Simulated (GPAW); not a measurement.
Computed results, one entry a study.

### A GW chain in GPAW: RbO (Immm)

It takes space group Immm (No. 71, orthorhombic). The conventional cell has a = 4.201 Å, b = 5.983 Å, c = 7.075 Å, α = 90.00°, β = 90.00°, γ = 90.00°. Rb has 6 O at 2.85 to 2.86 Å nearest. Nearest to O lie 1 O at 1.50 Å and 6 Rb at 2.85 to 2.86 Å. Farther neighbours and most contacts between anions are not listed.

```xyz
4
Lattice="-2.1005 2.9915 3.5375 2.1005 -2.9915 3.5375 2.1005 2.9915 -3.5375" Properties=species:S:1:pos:R:3 pbc="T T T"
Rb    0.0000    0.0000    5.3063
Rb    0.0000    0.0000    1.7688
O     0.0000    3.7394    0.0000
O     0.0000    2.2436    0.0000
```

```yaml
method: DFT, LDA, plane waves, PAW (and 1 further level or step)
program: GPAW 26.7.0
settings_of_one_run: cutoff 600 eV, GPAW PAW setups 1.2.1 data release, 4×4×4 k-mesh, nbands 154
cost: 3 runs, 2.7 min in all on 4 MPI ranks of Arm Neoverse V2, shared host (the runs of this entry)
notes: The database entry behind the starting cell has ideal inner coordinates that were not refined. The cell and positions come from the Crystallography Open Database and are kept as given unless a step says otherwise. Limits: no spin-orbit coupling. Only 1 of the mesh’s irreducible points was corrected, so a valley elsewhere could overtake. Bands and cutoff are finite, so the gap is not at the basis limit. The miss can reach some tenths of an eV and take either sign; the mesh is an error of its own.
lda_gap: 1.52 eV, indirect
g0w0_gap_on_the_mesh: 3.55 eV
g0w0_gap_over_the_zone_rigid_shift: 3.46 eV
gw_settings: 4×4×4 mesh, 67 bands, screening to 48 eV, Godby-Needs plasmon pole
known_limits: not at the basis limit; no spin-orbit coupling
```

G0W0 moves the gap on the mesh from 1.61 eV to 3.55 eV (+1.94 eV), with Z of 0.79 and 0.87 at the edges. The mesh misses the band edges by 0.09 eV in all; a rigid shift gives 3.46 eV for the zone.

[Paths, hosts, dates, memory and timing lines, banners, echoed tables and standing remarks are left out of the program output.]

[Logs are printed without paths, hosts, clocks, repeated set-up lines and the standing remarks that a program may print on its own settings, such as how far it seeks lower states.]

[Runs of the session that timed out or met a known fault of the program may be left out.]

[Hosts, paths, dates, database ids (printed as entryN), source tags and the programs' standing remarks are cut or masked in the printed files.]
